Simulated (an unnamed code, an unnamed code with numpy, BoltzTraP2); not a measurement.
## LuCuS2: electron mobility, acoustic against temperature, fitted and tested on a withheld row

System: LuCuS2, 1 Lu, 1 Cu and 2 S in the cell, space group P3m1. Cell as run: a = 3.799, b = 3.799, c = 5.989 Å, angles 90.0, 90.0, 120.0°, 4 atoms. From the study “LuCuS2: polar coupling, polarons and model mobilities”.

Method: DFT PBEsol, scalar-relativistic, plane waves, PAW (unnamed code). Settings shared by all rows: cutoff 420 eV. The relaxation-time mobilities include in-scattering, computed again from the inputs after a first pass without it. The continuum model cannot tell whether a carrier traps itself on a few atoms, as holes do in many halides and oxides. Two models stand side by side: the polaron model dresses the carrier and counts polar modes alone, while the relaxation-time model keeps the bare mass and adds acoustic and impurity scattering, so their mobilities need not agree. Hellwarth's formula also reads low where kT is well under the phonon energy, by about 3kT/2ħω. These are closed-form models on parabolic, isotropic bands, good for trends.

Models at n = N_ionised = 1e16 cm^-3; no intervalley or optical deformation scattering.

Results; the value marked ? is withheld:

```
temperature (K)  electron mobility, acoustic (cm²/Vs)
            100                                  3900
            150                                  2130
            200                                  1380
            300                                     ?
            400                                   488
            500                                   349
            700                                   211
```

What electron mobility, acoustic should the row at temperature = 300 K hold? Fit a suitable law to the other rows.

**Law.** Phonon-limited mobilities often follow a power of the temperature over a limited range, a straight line of ln μ against ln T. Only rows from 200 K up are used. In symbols, ln μ = c0 + c1 ln T, with electron mobility, acoustic in cm²/Vs.

**Fit.** Least squares on 4 rows: the means are 6.01388 for ln T and 6.15677 for ln μ; the sums about the means are Sxx = 0.841449 and Sxy = -1.26153. So c1 = Sxy/Sxx = -1.4992 and c0 = 6.15677 − c1 × 6.01388 = 15.173.

```csv
temperature (K),ln T,ln μ,computed,fit,computed − fit
200,5.2983,7.2298,1380,1379.9,0.1
400,5.9915,6.1903,488,488.1,-0.1
500,6.2146,5.8551,349,349.3,-0.3
700,6.5511,5.3519,211,210.9,0.1
```

The exponent is c1 = -1.5, so μ goes as T^-1.5 over this range. This recovers the T^(−3/2) law that the deformation-potential formula has built in.

**Prediction.** At temperature = 300 K, ln T = 5.7038, the fit gives ln μ = 6.6219, so the law predicts 751.3 cm²/Vs. The computed value is 751 cm²/Vs, within one unit of its last digit of the prediction. The row lies between fitted rows, so this is an interpolation.

Measured cost of this study's runs, whether or not they are used above (PBEsol, LuCuS2, 4 atoms), all on 2 threads of AMD EPYC 9R45 (Zen 5), shared host:

| program | run | k-mesh | cutoff | dense mesh | runs | wall time |
| --- | --- | --- | --- | --- | --- | --- |
| unnamed code | SCF | 6×6×4 | 420 eV | – | 1 | 1.9 s |
| unnamed code | cell relaxation | 9×9×6 | 420 eV | – | 2 | 6.3 to 20 s each |
| unnamed code | SCF, dense-mesh levels and bands, from a saved state | 9×9×6 | 420 eV | 18×18×10 | 1 | 12 s |
| unnamed code | SCF and states at listed k-points, from a saved state | 9×9×6 | 420 eV | – | 1 | 7 s |
| BoltzTraP2 | BoltzTraP2 interpolation and integration | – | – | 18×18×10 | 1 | 2.4 s |
| unnamed code | relaxation of atoms and states at listed k-points | 6×6×4 | 420 eV | – | 6 | 4.5 to 10 s each |
| unnamed code | DFPT phonons | 9×9×6 | 420 eV | – | 1 | 1.9 min |

[Launcher and loader lines and one remark on files are left out of these logs.]

[Logs are printed without paths, hosts, clocks, repeated set-up lines and the standing remarks that a program may print on its own settings, such as how far it seeks lower states.]

[Hosts, paths, dates, database ids (printed as entryN), source tags and the programs' standing remarks are cut or masked in the printed files.]
